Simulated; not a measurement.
In doubt: one-shot GW on d or f shells is unsure, so the values of those runs are not to be relied on; masses and optical values from hybrid runs of this build are listed as unsure (in some of the runs), which bears on the screening that GW takes from such a start.

AgSbO3 (Fd-3m), computed twice by G0W0.

```
Ag Sb O
1.0
     0.00000    5.12212    5.12212
     5.12212    0.00000    5.12212
     5.12212    5.12212    0.00000
Ag Sb O
4 4 12
Direct
  0.12500 0.12500 0.12500
  0.62500 0.12500 0.12500
  0.12500 0.12500 0.62500
  0.12500 0.62500 0.12500
  0.62500 0.62500 0.62500
  0.12500 0.62500 0.62500
  0.62500 0.62500 0.12500
  0.62500 0.12500 0.62500
  0.55101 0.94899 0.94899
  0.69899 0.30101 0.69899
  0.94899 0.55101 0.55101
  0.30101 0.69899 0.30101
  0.94899 0.55101 0.94899
  0.69899 0.69899 0.30101
  0.55101 0.94899 0.55101
  0.30101 0.30101 0.69899
  0.69899 0.30101 0.30101
  0.94899 0.94899 0.55101
  0.30101 0.69899 0.69899
  0.55101 0.55101 0.94899
```

The cell and positions come from the Crystallography Open Database and are kept as given unless a step says otherwise. Spin-orbit coupling is left out unless a run names it. PAW set soft_2, made with PBE.

The first (start LDA, 2×2×2 mesh, 420 empty bands, screening to 78 eV; 1 × NVIDIA GB200 (shared by 2 runs) with 24 threads of Arm Neoverse V2, shared host) gave, on its mesh: starting gap 0.36 eV, G0W0 gap 1.86 eV, RPA ε∞ (mean) 5.20, 3 s.

The second gave: starting gap 2.95 eV, G0W0 gap 3.01 eV, RPA ε∞ (mean) 3.37, 18 s.

**Question.** What was changed in the input? Choose among start, files, mesh, bands and cutoff, frequency model or another key.

Changed: start from LDA to PBE0. A jump of this size in the start, with ε∞ moving the other way, marks another functional. Other changes could give like numbers; this is the one that was made.

Limits: not at the basis limit; d shell near the gap, gap tends to lie low; no spin-orbit coupling; coarse k mesh.

[Paths, hosts, dates, memory and timing lines, banners, echoed tables and standing remarks are left out of the program output.]

[Logs are printed without paths, hosts, clocks, repeated set-up lines and the standing remarks that a program may print on its own settings, such as how far it seeks lower states.]

[Runs of the session that timed out or met a known fault of the program may be left out.]

[Cells called generated may have been cut or substituted from an entry of the Crystallography Open Database or the Materials Project.]

[Hosts, paths, dates, database ids (printed as entryN), source tags and the programs' standing remarks are cut or masked in the printed files.]
